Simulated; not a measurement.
## Elastic response of fluorite-type NbH2, an end member of the NbH2–ScH2 series (96 atoms)

Aim: relax fluorite-type NbH2, an end member of the NbH2–ScH2 series (96 atoms), then change its volume and shape to read moduli from the stress.

Program: an electronic-structure code. Level of theory: Kohn-Sham DFT, PBE, PAW (set soft_2), plane waves. Results are calculated unless marked as measured.

### Step 1. Set-up

The cell holds 96 atoms: 32 Nb and 64 H. Cell: a = 9.126 Å, b = 9.126 Å, c = 9.126 Å, α = 90.0°, β = 90.0°, γ = 90.0°. It derives from NbH2 (fluorite-type), repeated 2×2×2. Fluorite-type NbH2, 2 x 2 x 2 conventional cells, 0 of 32 Nb sites given to Sc at random (x = 0.000), lattice by Vegard's rule (a = 4.563 Å); every coordinate displaced by a Gaussian of 0.02 Å.

### Step 2. Single point at the start

A single point comes first, to see the forces before anything moves.

input.yaml

```yaml
crystal:
  lattice:
    - [9.126, 0.0, 0.0]
    - [0.0, 9.126, 0.0]
    - [0.0, 0.0, 9.126]
  atoms:
    - { symbol: Nb, position: [0.00247, 0.00266, 0.99588] }
    - { symbol: H, position: [0.12294, 0.12456, 0.12682] }
    - { symbol: H, position: [0.37776, 0.37584, 0.37789] }
    - { symbol: Nb, position: [0.00224, 0.24982, 0.24703] }
    - { symbol: H, position: [0.12364, 0.38012, 0.37324] }
    - { symbol: H, position: [0.37478, 0.12557, 0.12506] }
    - { symbol: Nb, position: [0.24722, 0.99623, 0.24979] }
    - { symbol: H, position: [0.3772, 0.12736, 0.37535] }
    - { symbol: H, position: [0.12329, 0.37409, 0.12342] }
    - { symbol: Nb, position: [0.25074, 0.24862, 0.00141] }
    - { symbol: H, position: [0.37535, 0.37104, 0.12558] }
    - { symbol: H, position: [0.12456, 0.1274, 0.37848] }
    - { symbol: Nb, position: [0.99812, 0.00111, 0.50103] }
    - { symbol: H, position: [0.1241, 0.12617, 0.62166] }
    - { symbol: H, position: [0.37809, 0.37702, 0.87348] }
    - { symbol: Nb, position: [0.00211, 0.24919, 0.74725] }
    - { symbol: H, position: [0.12569, 0.37365, 0.8752] }
    - { symbol: H, position: [0.37268, 0.12747, 0.62644] }
    - { symbol: Nb, position: [0.24883, 0.99978, 0.75433] }
    - { symbol: H, position: [0.37704, 0.12511, 0.87577] }
    - { symbol: H, position: [0.1255, 0.37431, 0.62251] }
    - { symbol: Nb, position: [0.25077, 0.25, 0.49821] }
    - { symbol: H, position: [0.3732, 0.37631, 0.62682] }
    - { symbol: H, position: [0.12423, 0.12457, 0.87806] }
    - { symbol: Nb, position: [0.99832, 0.49962, 0.00117] }
    - { symbol: H, position: [0.12239, 0.62347, 0.13089] }
    - { symbol: H, position: [0.37254, 0.87615, 0.3781] }
    - { symbol: Nb, position: [0.00067, 0.74647, 0.2526] }
    - { symbol: H, position: [0.12684, 0.87659, 0.37287] }
    - { symbol: H, position: [0.37258, 0.62903, 0.1255] }
    - { symbol: Nb, position: [0.24839, 0.49905, 0.25039] }
    - { symbol: H, position: [0.37931, 0.62203, 0.37068] }
    - { symbol: H, position: [0.12379, 0.87197, 0.12697] }
    - { symbol: Nb, position: [0.24878, 0.75168, 0.00092] }
    - { symbol: H, position: [0.37776, 0.87271, 0.12716] }
    - { symbol: H, position: [0.12531, 0.6276, 0.37765] }
    - { symbol: Nb, position: [0.99405, 0.50367, 0.49727] }
    - { symbol: H, position: [0.1292, 0.62326, 0.62464] }
    - { symbol: H, position: [0.37535, 0.87527, 0.87402] }
    - { symbol: Nb, position: [0.99901, 0.7496, 0.7541] }
    - { symbol: H, position: [0.12531, 0.87228, 0.87765] }
    - { symbol: H, position: [0.37282, 0.62639, 0.62462] }
    - { symbol: Nb, position: [0.25019, 0.4983, 0.7494] }
    - { symbol: H, position: [0.37717, 0.62901, 0.86904] }
    - { symbol: H, position: [0.12388, 0.87462, 0.62789] }
    - { symbol: Nb, position: [0.24831, 0.74922, 0.50058] }
    - { symbol: H, position: [0.37668, 0.87712, 0.62704] }
    - { symbol: H, position: [0.12509, 0.6232, 0.87404] }
    - { symbol: Nb, position: [0.50084, 0.00417, 0.99674] }
    - { symbol: H, position: [0.62733, 0.12664, 0.12455] }
    - { symbol: H, position: [0.87637, 0.37627, 0.37584] }
    - { symbol: Nb, position: [0.50478, 0.24964, 0.24797] }
    - { symbol: H, position: [0.62359, 0.37171, 0.37308] }
    - { symbol: H, position: [0.87464, 0.12634, 0.12395] }
    - { symbol: Nb, position: [0.74965, 0.00125, 0.25121] }
    - { symbol: H, position: [0.87147, 0.12489, 0.37983] }
    - { symbol: H, position: [0.62218, 0.37769, 0.1231] }
    - { symbol: Nb, position: [0.75079, 0.24995, 0.99853] }
    - { symbol: H, position: [0.87592, 0.37695, 0.12371] }
    - { symbol: H, position: [0.62256, 0.12606, 0.37755] }
    - { symbol: Nb, position: [0.49787, 0.00204, 0.5005] }
    - { symbol: H, position: [0.62852, 0.12346, 0.62668] }
    - { symbol: H, position: [0.87791, 0.37641, 0.87485] }
    - { symbol: Nb, position: [0.49938, 0.24729, 0.74971] }
    - { symbol: H, position: [0.62549, 0.37556, 0.87364] }
    - { symbol: H, position: [0.87386, 0.12053, 0.62525] }
    - { symbol: Nb, position: [0.74697, 0.0004, 0.74863] }
    - { symbol: H, position: [0.87839, 0.12218, 0.87544] }
    - { symbol: H, position: [0.62338, 0.37203, 0.62407] }
    - { symbol: Nb, position: [0.74865, 0.25005, 0.50165] }
    - { symbol: H, position: [0.87341, 0.3789, 0.62487] }
    - { symbol: H, position: [0.62703, 0.12723, 0.87402] }
    - { symbol: Nb, position: [0.49689, 0.50219, 0.99766] }
    - { symbol: H, position: [0.62397, 0.62126, 0.12574] }
    - { symbol: H, position: [0.87418, 0.87774, 0.3726] }
    - { symbol: Nb, position: [0.49678, 0.75083, 0.25016] }
    - { symbol: H, position: [0.62349, 0.87861, 0.3769] }
    - { symbol: H, position: [0.87242, 0.62848, 0.12384] }
    [... 12 atom lines left out ...]
    - { symbol: Nb, position: [0.74709, 0.50386, 0.75323] }
    - { symbol: H, position: [0.87425, 0.62537, 0.87681] }
    - { symbol: H, position: [0.62399, 0.87588, 0.6215] }
    - { symbol: Nb, position: [0.75022, 0.74966, 0.50205] }
    - { symbol: H, position: [0.87523, 0.87572, 0.62562] }
    - { symbol: H, position: [0.62447, 0.62591, 0.87234] }
kpoints:
  mp_grid: { grid: [2, 2, 2] }
hamiltonian:
  xc: pbe
scf:
  occupations: { method: fermi_dirac, width: 0.05 }
output:
  forces: true
```

Started as:

```bash
dft run input.yaml --threads 8 --pin off --max-ram 15872MiB --backend cpu --events-out ev --progress --plain --runs-dir out
```

Numbers of over 12 decimals in the logs are rounded to 6 here.

The program printed:

```text
[...]
Pseudopotentials: kind: paw
Pseudopotential: Nb, paw, valence charge 13, recommended cutoff 420 eV (normal), Nb.paw
Pseudopotential: H, paw, valence charge 1, recommended cutoff 420 eV (normal), H.paw
[... 5 lines on functional and potentials left out ...]
Crystal: 96 atoms, lattice volume = 760.049 Å³
Basis set: ecut = 420 eV, 14795 PW (Γ), exchange–correlation on 128×128×128 points (8 copies of the dense FFT grid, shifted against one another)
Bands: 336, of which v1, the nominal top of the filled ones, is band 240 counted from 1 (239 counted from 0)
Symmetry: 1 space group operations
Space group: P1 (ITA 1), of the structure as read, at distance tolerance 9.1e-5 Å
k-points: 8
[... 5 lines on functional and potentials left out ...]
Initial density: superposition of atomic densities (neutral atoms: chi_scale 0, normalization atom), corrected by the library's trained network
Initial wavefunctions: pseudopotential atomic-orbital guess
[...]
SCF iter   1: F=—  HF=-146711.630445 eV  |F-HF|=—  |Δ(HF+E_count)|=         —  Δρ=1.90e-3  dr2=4.02e-2  ethr=1.77e-3  ⟨swp⟩=5.4  Hψ=10082  notcnv=0  defer=142
preconditioner: auto → Kerker (q_TF=auto, 2.527 Å⁻¹)  [metal: Δε(μ)=0.006 eV  Ē_g=7.097 eV  σ=0.050 eV  W_gap=0.03  n_scr=202 (ndim 8)  ℏωp=20.2 eV  f_vac=0.000  D(μ)=61.23/eV (n_scr^D=738)]
[...]
SCF iter   5: F=—  HF=-146711.653886 eV  |F-HF|=—  |Δ(HF+E_count)|=   1.87e-3  Δρ=1.03e-5  dr2=6.79e-7  ethr=2.10e-9  ⟨swp⟩=2.0  Hψ=3062  notcnv=0  defer=368
SCF iter   6: F=-146711.653886 eV  HF=-146711.653886 eV  |F-HF|=3.32e-9  |Δ(HF+E_count)|=   1.42e-7  Δρ=1.70e-6  dr2=2.19e-8  ethr=2.08e-11  ⟨swp⟩=4.0  Hψ=7123  notcnv=0
SCF 1 converged in 6 iterations: F = -146711.653886 eV  dr2 = 2.19e-8
[...]
SCF converged after 6 iterations
Free energy (F): -146711.653886 eV
Harris-Foulkes:  -146711.653886 eV  (|F-HF|=3.32e-9)
Internal energy: -146711.172199 eV  (E = F + TS)
E sigma→0 (E₀):  -146711.413042 eV
Entropy (-TS):   -0.481687 eV (-5.018 meV/atom)
Fermi energy:    15.227340 eV
--- Per-component energies (eV) ---
[...]
Σ components = -146711.653886   (vs F -146711.653886, Δ=0.00e0)
--- Forces (eV/Å), atoms counted from 1 ---
  atom   1  Nb    -0.20874740    -0.45607414     0.57331509
  atom   2  H      0.16593116    -0.06738134    -0.12497063
  atom   3  H     -0.07852525    -0.08399352    -0.21299537
  atom   4  Nb    -0.35936184     0.03137813     0.39235098
[...]
atom  96  H     -0.06747212     0.02973149     0.22168887
  max |Σ_I F_I| component: 3.81e-6 eV/Å
```

The job ended after 24 s (8 threads of Arm Neoverse V1, shared host; peak memory 8.1 GiB).

The r.m.s. force at the start is 0.16 eV/Å.

### Step 3. Cell and atoms relaxed

The cell is relaxed with the atoms, since the starting lattice needn't suit this functional.

input.yaml

```yaml
crystal:
  lattice:
    - [9.126, 0.0, 0.0]
    - [0.0, 9.126, 0.0]
    - [0.0, 0.0, 9.126]
  atoms:
    [... the 96 atom lines of step 2 ...]
kpoints:
  mp_grid: { grid: [2, 2, 2] }
hamiltonian:
  xc: pbe
scf:
  occupations: { method: fermi_dirac, width: 0.05 }
output:
  forces: true
relax:
  f_tol: 0.05
  max_steps: 150
  cell: {}
```

The program printed:

```text
[...]
Crystal: 96 atoms, lattice volume = 760.049 Å³
Basis set: ecut = 420 eV, 14795 PW (Γ), exchange–correlation on 128×128×128 points (8 copies of the dense FFT grid, shifted against one another)
Bands: 336, of which v1, the nominal top of the filled ones, is band 240 counted from 1 (239 counted from 0)
Symmetry: 1 space group operations
[...]
k-points: 8
[...]
SCF iter   1: F=—  HF=-146711.630445 eV  |F-HF|=—  |Δ(HF+E_count)|=         —  Δρ=1.90e-3  dr2=4.02e-2  ethr=1.77e-3  ⟨swp⟩=5.4  Hψ=10082  notcnv=0  defer=142
[...]
SCF iter   5: F=—  HF=-146711.653886 eV  |F-HF|=—  |Δ(HF+E_count)|=   1.87e-3  Δρ=1.03e-5  dr2=6.78e-7  ethr=2.10e-9  ⟨swp⟩=2.0  Hψ=3062  notcnv=0  defer=368
SCF iter   6: F=-146711.653886 eV  HF=-146711.653886 eV  |F-HF|=3.38e-9  |Δ(HF+E_count)|=   1.42e-7  Δρ=1.70e-6  dr2=2.19e-8  ethr=2.08e-11  ⟨swp⟩=4.0  Hψ=7123  notcnv=0
SCF 1 converged in 6 iterations: F = -146711.653886 eV  dr2 = 2.19e-8
[...]
relax step   1: F+E_penalty+E_count = -146711.65388596 eV  Δ(F+E_penalty+E_count) = +0.000e0 eV  max|allowed force component| = 6.871e-1 eV/Å  Δτ_max = 0.0000 Å  P = +0.062 GPa  Ω = 760.049 Å³  (6 SCF iters, dr2 threshold 1.00e-7 eV, accepted)
[...]
relax step   2: F+E_penalty+E_count = -146711.83870037 eV  Δ(F+E_penalty+E_count) = -1.848e-1 eV  max|allowed force component| = 4.403e-1 eV/Å  Δτ_max = 0.1207 Å  P = +0.694 GPa  Ω = 756.763 Å³  energy of the carried Pulay correction = +4.376e-3 eV  (6 SCF iters, dr2 threshold 9.60e-6 eV, accepted)
[...]
relax step   3: F+E_penalty+E_count = -146712.02759447 eV  Δ(F+E_penalty+E_count) = -1.889e-1 eV  max|allowed force component| = 1.200e-2 eV/Å  Δτ_max = 0.0583 Å  P = +0.055 GPa  Ω = 759.227 Å³  energy of the carried Pulay correction = +1.092e-3 eV  (6 SCF iters, dr2 threshold 9.60e-6 eV, accepted)
[...]
relax step   4: F+E_penalty+E_count = -146712.02767692 eV  Δ(F+E_penalty+E_count) = -8.245e-5 eV  max|allowed force component| = 1.067e-3 eV/Å  Δτ_max = 0.0037 Å  P = -0.000 GPa  Ω = 759.461 Å³  energy of the carried Pulay correction = +7.815e-4 eV  (6 SCF iters, dr2 threshold 1.30e-8 eV, accepted)
[...]
relax step   5: F+E_penalty+E_count = -146712.02486150 eV  Δ(F+E_penalty+E_count) = +2.815e-3 eV  max|allowed force component| = 1.064e-3 eV/Å  Δτ_max = 0.0000 Å  P = -0.000 GPa  Ω = 759.461 Å³  stress off target by 5.81e-3 GPa  SCF on the basis re-selected at this cell (its energy is not comparable with the rows above)  (7 SCF iters)
basis re-selected at this cell: Δ(F+E_penalty+E_count) = +2.815e-3 eV, ΔP = +0.000 GPa vs the last step (what re-selecting the basis moved, of the pressure what is left beyond the Pulay correction that the steps carried, after the strain that the cell walked since its last selection, [...]
SCF converged after 7 iterations
Free energy (F): -146712.024862 eV
[...]
Internal energy: -146711.513960 eV  (E = F + TS)
E sigma→0 (E₀):  -146711.769411 eV
Entropy (-TS):   -0.510901 eV (-5.322 meV/atom)
Fermi energy:    15.251246 eV
[...]
Σ components = -146712.024862   (vs F -146712.024862, Δ=0.00e0)
--- Forces (eV/Å), atoms counted from 1 ---
  atom   1  Nb     0.00024280    -0.00059445     0.00073911
  atom   2  H      0.00021880    -0.00012578    -0.00006969
  atom   3  H      0.00017016     0.00003409    -0.00013914
  atom   4  Nb    -0.00006620     0.00008370    -0.00022149
[...]
atom  96  H     -0.00024322     0.00010663     0.00018016
  max |Σ_I F_I| component: 8.79e-8 eV/Å
--- Stress (GPa, compression-positive) ---
       -0.001765      -0.002774      -0.001066
       -0.002774       0.000688      -0.004193
       -0.001066      -0.004193      -0.000264
  P = ⅓ Tr σ = -0.0004 GPa (-0.004 kbar)
--- Relaxed structure (4 steps of the walk, 4 accepted, 1 SCFs on fresh bases) ---
  F+E_penalty+E_count = -146712.02486150 eV   max|allowed force component| = 1.064e-3 eV/Å   (the final SCF, on the basis selected at the relaxed cell)
  cell:  # Å, volume = 759.4607 Å³
    - [9.123731, 0.000534821, 0.000200565]
    - [0.000534821, 9.123573, 0.000785646]
    - [0.000200565, 0.000785646, 9.123634]
  atoms:
    - { symbol: Nb, position: [-0.000247503, 0.000249, 1.000127] }
    - { symbol: H, position: [0.124731, 0.125235, 0.125140] }
    - { symbol: H, position: [0.374757, 0.375233, 0.375156] }
    - { symbol: Nb, position: [-0.000242866, 0.250237, 0.250156] }
[...]
- { symbol: H, position: [0.624797, 0.625226, 0.875139] }
```

It took 1.9 min on 8 threads; peak memory 8.1 GiB; 15 min of CPU time.

The relaxation converged after 4 steps, with a largest force component of 0.0011 eV/Å.

(Part 1 of 3 ends here.)

[Logs are printed without paths, hosts, clocks, repeated set-up lines and the standing remarks that a program may print on its own settings, such as how far it seeks lower states.]

[Hosts, paths, dates, database ids (printed as entryN), source tags and the programs' standing remarks are cut or masked in the printed files.]
